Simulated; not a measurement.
**Cr (Chromium): parallel and opposed starts**

A self-consistent run ends on one state, which hangs on the start. Several orders of Cr (Chromium) are therefore started and their energies compared.

Main program and level: unnamed code; PBEsol; plane-wave spin-polarised DFT, collinear, PAW, self-consistent single point; PAW set soft_1.

### 1. Starting point

It takes space group Im-3m (No. 229, cubic). The conventional cell has a = 2.884 Å, b = 2.884 Å, c = 2.884 Å, α = 90.00°, β = 90.00°, γ = 90.00°. Nearest to Cr lie 8 Cr at 2.50 Å.

### 2. Run 1 (ferro +)

A self-consistent run from these starting moments shows which magnetic state they lead to.

All moments start parallel, the simplest order.

input.yaml reads:

```yaml
crystal:
  lattice:
    - [-1.44195, 1.44195, 1.44195]
    - [1.44195, -1.44195, 1.44195]
    - [1.44195, 1.44195, -1.44195]
  atoms:
    - { symbol: Cr, position: [0.0, 0.0, 0.0], spin: 2.5 }
magnetization:
  spin_polarized: true
kpoints:
  mp_grid: { grid: [20, 20, 20] }
hamiltonian:
  xc: pbesol
  pseudopotentials: { kind: paw, paw: { folder: soft_1 }, xc_functional: pbe }
scf:
  occupations: { method: fermi_dirac, width: 0.1 }
  lower_state_search: "off"
checkpoint:
  write: ground.run
  compress: false
  write_wavefunctions: false
  write_every: 100000
```

The run is started by

```
dft run input.yaml --threads 4 --pin off --max-ram 8192MiB --backend cpu --events-out ev --progress --plain --runs-dir out
```

Numbers of over 12 decimals in the logs are rounded to 6 here.

The program printed:

```text
Engine: dft, aarch64-unknown-linux-gnu
Pseudopotentials: kind: paw
Pseudopotential: Cr, paw, valence charge 14, recommended cutoff 420 eV (normal), soft_1/Cr.paw
Functional definition: PBEsol
  exchange = pbesol_x
  correlation = pbesol_c
Crystal: 1 atoms, lattice volume = 11.993 Å³
Basis set: ecut = 420 eV, 225 PW (Γ)
Bands: 13, of which v1, the nominal top of the filled ones, is band 7 counted from 1 (6 counted from 0)
Symmetry: 48 space group operations
Space group: Im-3m (ITA 229), of the structure as read, at distance tolerance 2.3e-5 Å
Magnetic group: BNS 229.140 (UNI 1642), of the structure as read, at distance tolerance 2.3e-5 Å
k-points: 256 of 8000
Non-local potential: Cr, projectors of the file, l = 0: 3, l = 1: 2, l = 2: 3, l = 3: 1
PAW form: soft (Blöchl's): semilocal exchange-correlation on the pseudo side does not see the compensation charge
PAW frozen core: Cr, regenerated for the run's functional, and the local potential with it (the file was generated under x = pbe(κ = 0.804, μ = 0.219515), c = pbe(β = 0.066725))
PAW one-centre angular grid: Cr, 590 points (default); XC on 64 Gauss nodes
Initial density: superposition of atomic densities (chi_scale 0.1, normalization cell)
Starting moments: Σ|m| = 2.5 μB on 1 of 1 site
Initial wavefunctions: pseudopotential atomic-orbital guess
Functional: x = pbesol(κ = 0.804, μ = 0.123457), c = pbesol(β = 0.046)
SCF iter   1: F=—  HF=-3350.017930 eV  |F-HF|=—  |Δ(HF+E_count)|=         —  Δρ=3.09e-1 (↑3.09e-1 ↓9.99e-2)  dr2=6.43e0  dr2_m=4.00e0  M=0.592 μB ∫|m|=0.613 μB  β_m=0.30  ethr=3.10e-3  ⟨swp⟩=4.3  Hψ=31880  notcnv=0
preconditioner: auto → none  [metal: Δε(μ)=0.005 eV  Ē_g=11.733 eV  σ=0.100 eV  W_gap=0.01  n_scr=0 (ndim 8)  ℏωp=26.3 eV  f_vac=0.000  D(μ)=1.01/eV (n_scr^D=12)]
SCF iter   2: F=—  HF=-3348.654488 eV  |F-HF|=—  |Δ(HF+E_count)|=    1.36e0  Δρ=1.38e-1 (↑1.38e-1 ↓1.19e-1)  dr2=1.78e-1  dr2_m=1.77e0  M=0.652 μB ∫|m|=0.658 μB  β_m=0.30  ethr=3.10e-3  ⟨swp⟩=2.0  Hψ=17179  notcnv=0  defer=245
SCF iter   3: F=—  HF=-3348.807636 eV  |F-HF|=—  |Δ(HF+E_count)|=   1.53e-1  Δρ=1.05e-1 (↑1.04e-1 ↓1.05e-1)  dr2=2.96e-2  dr2_m=1.18e0  M=0.494 μB ∫|m|=0.506 μB  β_m=0.30  ethr=1.27e-3  ⟨swp⟩=1.8  Hψ=10354  notcnv=0  defer=174
SCF iter   4: F=—  HF=-3348.923832 eV  |F-HF|=—  |Δ(HF+E_count)|=   1.16e-1  Δρ=8.42e-2 (↑8.42e-2 ↓8.41e-2)  dr2=2.31e-4  dr2_m=7.79e-1  M=0.372 μB ∫|m|=0.389 μB  β_m=0.30  ethr=2.12e-4  ⟨swp⟩=2.5  Hψ=12073  notcnv=0  defer=173
SCF iter   5: F=—  HF=-3349.011154 eV  |F-HF|=—  |Δ(HF+E_count)|=   8.73e-2  Δρ=6.75e-2 (↑6.75e-2 ↓6.65e-2)  dr2=2.41e-4  dr2_m=4.93e-1  M=0.294 μB ∫|m|=0.312 μB  β_m=0.30  ethr=1.65e-6  ⟨swp⟩=2.0  Hψ=10153  notcnv=0  defer=172
SCF iter   6: F=—  HF=-3349.065985 eV  |F-HF|=—  |Δ(HF+E_count)|=   5.48e-2  Δρ=5.37e-2 (↑5.22e-2 ↓5.37e-2)  dr2=2.68e-4  dr2_m=3.08e-1  M=0.237 μB ∫|m|=0.255 μB  β_m=0.30  ethr=1.65e-6  ⟨swp⟩=1.5  Hψ=8863  notcnv=0  defer=172
SCF iter   7: F=—  HF=-3349.100267 eV  |F-HF|=—  |Δ(HF+E_count)|=   3.43e-2  Δρ=4.26e-2 (↑4.26e-2 ↓4.23e-2)  dr2=1.16e-5  dr2_m=1.98e-1  M=0.187 μB ∫|m|=0.204 μB  β_m=0.30  ethr=1.65e-6  ⟨swp⟩=2.2  Hψ=9990  notcnv=0  defer=167
Mixer restart at iter 7: flushing history
spin-set hold released at iteration 7 (site moments contracting): the magnetisation degrees of freedom join the quasi-Newton model from the next iteration; the mixer history was flushed
SCF iter   8: F=—  HF=-3349.122272 eV  |F-HF|=—  |Δ(HF+E_count)|=   2.20e-2  Δρ=3.42e-2 (↑3.42e-2 ↓3.38e-2)  dr2=2.27e-5  dr2_m=1.27e-1  M=0.147 μB ∫|m|=0.163 μB  β_m=0.53  ethr=8.31e-8  ⟨swp⟩=2.0  Hψ=10662  notcnv=0  defer=166
SCF iter   9: F=—  HF=-3349.160420 eV  |F-HF|=—  |Δ(HF+E_count)|=   3.81e-2  Δρ=6.24e-3 (↑5.04e-3 ↓6.24e-3)  dr2=1.45e-4  dr2_m=3.49e-3  M=0.024 μB ∫|m|=0.031 μB  β_m=0.70  ethr=8.31e-8  ⟨swp⟩=3.1  Hψ=13326  notcnv=0  defer=158
SCF iter  10: F=—  HF=-3349.161669 eV  |F-HF|=—  |Δ(HF+E_count)|=   1.25e-3  Δρ=1.18e-3 (↑1.18e-3 ↓8.28e-4)  dr2=3.16e-4  dr2_m=1.41e-5  M=0.000 μB ∫|m|=0.003 μB  β_m=0.57  ethr=8.31e-8  ⟨swp⟩=2.3  Hψ=11760  notcnv=0  defer=124
SCF iter  11: F=—  HF=-3349.161587 eV  |F-HF|=—  |Δ(HF+E_count)|=   8.16e-5  Δρ=3.88e-4 (↑3.04e-4 ↓3.88e-4)  dr2=1.11e-5  dr2_m=9.82e-6  M=-0.000 μB ∫|m|=0.003 μB  β_m=0.69  ethr=8.31e-8  ⟨swp⟩=2.0  Hψ=10635  notcnv=0  defer=124
SCF iter  12: F=—  HF=-3349.161610 eV  |F-HF|=—  |Δ(HF+E_count)|=   2.32e-5  Δρ=7.33e-5 (↑7.33e-5 ↓7.30e-5)  dr2=8.97e-9  dr2_m=5.83e-7  M=0.000 μB ∫|m|=0.001 μB  β_m=0.82  ethr=7.14e-10  ⟨swp⟩=1.6  Hψ=18859  notcnv=0
iter 13 did not close the SCF: its close was put off for a magnetic moment that had not settled (scf_convergence_deferred on its scf_iter line)
SCF iter  13: F=-3349.161612 eV  HF=-3349.161612 eV  |F-HF|=2.53e-8  |Δ(HF+E_count)|=   1.20e-6  Δρ=1.20e-5 (↑1.20e-5 ↓1.18e-5)  dr2=4.71e-10  dr2_m=1.53e-8  M=-0.000 μB ∫|m|=0.000 μB  β_m=0.91  ethr=6.41e-11  ⟨swp⟩=3.0  Hψ=13873  notcnv=0
iter 14 did not close the SCF: its close was put off for a magnetic moment that had not settled (scf_convergence_deferred on its scf_iter line)
SCF iter  14: F=-3349.161612 eV  HF=-3349.161612 eV  |F-HF|=6.28e-11  |Δ(HF+E_count)|=   3.35e-8  Δρ=6.86e-7 (↑6.60e-7 ↓6.86e-7)  dr2=1.48e-11  dr2_m=4.50e-11  M=-0.000 μB ∫|m|=0.000 μB  β_m=0.95  ethr=3.36e-12  ⟨swp⟩=1.0  Hψ=19504  notcnv=0
SCF iter  15: F=-3349.161612 eV  HF=-3349.161612 eV  |F-HF|=0.00e0  |Δ(HF+E_count)|=  9.37e-11  Δρ=5.54e-8 (↑5.54e-8 ↓5.12e-8)  dr2=2.68e-15  dr2_m=3.10e-13  M=-0.000 μB ∫|m|=0.000 μB  ethr=1.00e-12  ⟨swp⟩=1.0  Hψ=16622  notcnv=0
WARN: the starting moments were not kept: the SCF closed with an absolute magnetisation of 3.4e-7 μB, where they sum to 2.5 μB in size (1 site). That is at most 0.1 of that sum. Measured as dr2_m measures the in/out step, that magnetisation stands 5.6e-14 eV from none, at or under the dr2_threshold of 1.0e-7 eV: it is no larger than a step whose dr2_m would equal this threshold. The system may hold no moment; this SC [...]
SCF 1 converged in 15 iterations: F = -3349.161612 eV  dr2 = 2.68e-15
  greatest PAW one-centre occupation: 1.001 electrons in one spin orbital (limit 2), on the Cr atom at site 0 (counted from 0), in its partial waves of l = 0
SCF converged after 15 iterations
Magnetization: -0.0000 μB (7.0000 up, 7.0000 down)
Absolute magnetization: 0.0000 μB (∫|ρ↑−ρ↓|, with the PAW one-centre terms)
Spin contamination: 0.0000 ħ² per cell (⟨S²⟩ above its minimum at these occupations)
Per-site moments (μB) at R_I (Å): [(-9.34685143954633e-8, 1.030231)]
Free energy (F): -3349.161612 eV
Harris-Foulkes:  -3349.161612 eV  (|F-HF|=0.00e0)
Internal energy: -3349.137397 eV  (E = F + TS)
E sigma→0 (E₀):  -3349.149504 eV
Entropy (-TS):   -0.024215 eV (-24.215 meV/atom)
Fermi energy:    18.453869 eV
--- Per-component energies (eV) ---
  E_band       = -156.436636
  E_kinetic    = 302.154425
  E_local      = -1130.919326  (includes V_loc(G=0)·N_el)
  E_nonlocal   = 43.132574
  E_hartree    = 522.425585
  E_xc         = -115.361283
  E_vxc        = -147.439832  (∫ρ·V_xc dr)
  E_paw        = -1189.961220  (= ΣΔE_a)
  E_vpaw       = -268.216527  (= ΣTr[D̂ρ^β])
  E_aug_tail   = 0.000878  (compensation charges beyond the density's cutoff)
  E_ewald      = -1780.769030
  E_core_change = 0.160000  (= ΣΔE_core)
  E_smearing   = -0.024215  (= −TS)
  E_closure    = 0.000000  (closes the sum)
  Σ components = -3349.161612   (vs F -3349.161612, Δ=0.00e0)
```

Run time: 1.9 s. Hardware: 4 threads of Arm Neoverse V2, shared host; peak memory 0.29 GiB.

The column dr2 measures how far the density is from self-consistency, as an energy; F and HF (Harris–Foulkes) agree once it is small.

The site moment vanishes on all atoms.

The run ends non-magnetic by the rule used here (no moment over 0.15 μB; the largest is 0.000).

### 3. Order 2, typed as antiferro q=(1/2,1/2,1/2) +−

Wavevectors q are in fractions of the reciprocal vectors of the first cell as typed.

Opposed moments come next; the k mesh has the same density, so that energies compare.

This order needs a doubled cell of 2 atoms.

input.yaml, the sections that differ from step 2:

```yaml
crystal:
  lattice:
    - [-2.8839, 2.8839, 2.8839]
    - [0.0, 0.0, 2.8839]
    - [0.0, 2.8839, 0.0]
  atoms:
    - { symbol: Cr, position: [0.0, 0.0, 0.0], spin: 2.5 }
    - { symbol: Cr, position: [0.5, 0.0, 0.0], spin: -2.5 }
kpoints:
  mp_grid: { grid: [10, 20, 20] }
# magnetization, hamiltonian, scf, checkpoint: as in step 2
```

The program printed:

```text
[...]
Crystal: 2 atoms, lattice volume = 23.985 Å³
Basis set: ecut = 420 eV, 461 PW (Γ)
Bands: 21, of which v1, the nominal top of the filled ones, is band 14 counted from 1 (13 counted from 0)
[... 1 set-up line as in the run before ...]
[...]
k-points: 146 of 4000
[...]
Starting moments: Σ|m| = 5 μB on 2 of 2 sites
Starting magnetic order: antiferromagnet; a translation exchanges its spin sublattices: spin-degenerate at every k-point
[...]
SCF iter   1: F=—  HF=-6701.194575 eV  |F-HF|=—  |Δ(HF+E_count)|=         —  Δρ=1.74e-1 (↑1.74e-1 ↓1.74e-1)  dr2=1.17e1  dr2_m=3.38e0  M=0.000 μB ∫|m|=2.773 μB  β_m=0.30  ethr=3.10e-3  ⟨swp⟩=4.1  Hψ=10662  notcnv=0
[...]
SCF iter  16: F=-6698.339646 eV  HF=-6698.339646 eV  |F-HF|=5.68e-10  |Δ(HF+E_count)|=   1.72e-7  Δρ=3.72e-6 (↑3.72e-6 ↓3.72e-6)  dr2=2.26e-10  dr2_m=2.96e-9  M=0.000 μB ∫|m|=1.990 μB  ethr=1.27e-11  ⟨swp⟩=1.0  Hψ=9841  notcnv=0
SCF 1 converged in 16 iterations: F = -6698.339646 eV  dr2 = 2.26e-10
[...]
SCF converged after 16 iterations
Magnetization: 0.0000 μB (14.0000 up, 14.0000 down)
Absolute magnetization: 1.9901 μB (∫|ρ↑−ρ↓|, with the PAW one-centre terms)
[...]
Per-site moments (μB) at R_I (Å): [(0.930059, 1.030231), (-0.930059, 1.030231)]
Free energy (F): -6698.339646 eV
[...]
Internal energy: -6698.307153 eV  (E = F + TS)
E sigma→0 (E₀):  -6698.323400 eV
Entropy (-TS):   -0.032493 eV (-16.246 meV/atom)
Fermi energy:    18.439379 eV
[...]
```

The job ended after 1.9 s (4 threads; peak memory 0.35 GiB).

Site moment by atom:

```csv
atom,site moment (μB)
Cr1,0.930
Cr2,-0.930
```

The run ends antiferromagnetic, with moments up to 0.930 μB, 8.21 meV an atom below the first run in free energy.

### 4. Start 3: antiferro q=(0,0,1/2) +−

A self-consistent run from these starting moments shows which magnetic state they lead to.

This order needs a doubled cell of 2 atoms.

This run holds the same structure in another cell (a 4.995 → 2.498 Å, b 2.884 → 2.498 Å, c 2.884 → 4.995 Å, α 90.0 → 109.5°, β 54.7 → 109.5°, γ 54.7 → 109.5°).

input.yaml, the sections that differ from step 3:

```yaml
crystal:
  lattice:
    - [-1.44195, 1.44195, 1.44195]
    - [1.44195, -1.44195, 1.44195]
    - [2.8839, 2.8839, -2.8839]
  atoms:
    - { symbol: Cr, position: [0.0, 0.0, 0.0], spin: 2.5 }
    - { symbol: Cr, position: [0.0, 0.0, 0.5], spin: -2.5 }
kpoints:
  mp_grid: { grid: [20, 20, 10] }
# magnetization, hamiltonian, scf, checkpoint: as in step 3
```

The program printed:

```text
[...]
Crystal: 2 atoms, lattice volume = 23.985 Å³
Basis set: ecut = 420 eV, 459 PW (Γ)
Bands: 21, of which v1, the nominal top of the filled ones, is band 14 counted from 1 (13 counted from 0)
Symmetry: 8 space group operations
[...]
k-points: 616 of 4000
[...]
Starting moments: Σ|m| = 5 μB on 2 of 2 sites
[...]
Magnetization: 0.0000 μB (14.0000 up, 14.0000 down)
Absolute magnetization: 0.0000 μB (∫|ρ↑−ρ↓|, with the PAW one-centre terms)
[...]
Per-site moments (μB) at R_I (Å): [(1.9743009881673433e-6, 1.030231), (-1.9743009881673433e-6, 1.030231)]
Free energy (F): -6698.323223 eV
[...]
Internal energy: -6698.274793 eV  (E = F + TS)
E sigma→0 (E₀):  -6698.299008 eV
Entropy (-TS):   -0.048430 eV (-24.215 meV/atom)
Fermi energy:    18.453868 eV
[...]
[key lines of the parts left out:]
SCF converged after 21 iterations
```

Run time: 7.5 s. Hardware: 4 threads; peak memory 0.6 GiB.

The site moment vanishes on all atoms.

The run ends non-magnetic by the rule used here (no moment over 0.15 μB; the largest is 0.000).

### 5. The states side by side

Lowest of the starts tried; no proof of the ground state; «order kept» is no where a typed moment turned over or fell under 0.15 μB. Ranking, by row:

```csv
typed order,final state,order kept,energy over the lowest (meV an atom),energy (meV a magnetic atom),largest moment (μB),net moment (μB a cell),atoms
"antiferro q=(1/2,1/2,1/2) +-",antiferromagnetic,yes,0,0,0.93,0,2
"antiferro q=(0,0,1/2) +-",non-magnetic,no,8.211,8.211,0,0,2
ferro +,non-magnetic,no,8.211,8.211,0,0,1
```

### 6. Outcome

```yaml
lowest_state_found: antiferromagnetic (typed antiferro q=(1/2,1/2,1/2) +−)
largest_site_moment_in_that_state: 0.930 μB
net_moment_a_cell_in_that_state: 0 μB
next_state: non-magnetic, 8.21 meV a magnetic atom higher
```

**Reading.** Of the runs that finished, the antiferromagnetic state from the start «antiferro q=(1/2,1/2,1/2) +−» lies lowest, with moments up to 0.930 μB, 8.2 meV a magnetic atom below the next, a non-magnetic state. That difference is the free energy gained by forming the moments at this smearing; at zero width it is larger. 2 of 3 starts lost or turned typed moments, so their energies belong to the state reached, not the one typed. These are free energies at a smearing of 0.1 eV; extrapolated to zero width the step to the next state is 12.2 meV a magnetic atom.

Caveats: Only free energies at a smearing of 0.1 eV are compared; with states at the Fermi level the differences shift at zero width. Only 2 distinct end states were reached, which is no proof of the ground state: further patterns and wavevectors are not in the ranking. The cell is a database entry; whether it is the phase that this substance takes at low temperature was not checked, so the results belong to this structure alone. The program's own search for lower states was off in the run that this rests on.

[Logs and program files are shortened in this print: banners, set-up blocks, solver, clock and traceback lines can be left out without a mark of their own.]

[Logs are printed without paths, hosts, clocks, repeated set-up lines and the standing remarks that a program may print on its own settings, such as how far it seeks lower states.]

[Hosts, paths, dates, database ids (printed as entryN), source tags and the programs' standing remarks are cut or masked in the printed files.]

[Where a cell is said to come from a database of computed structures, the database is the Materials Project.]
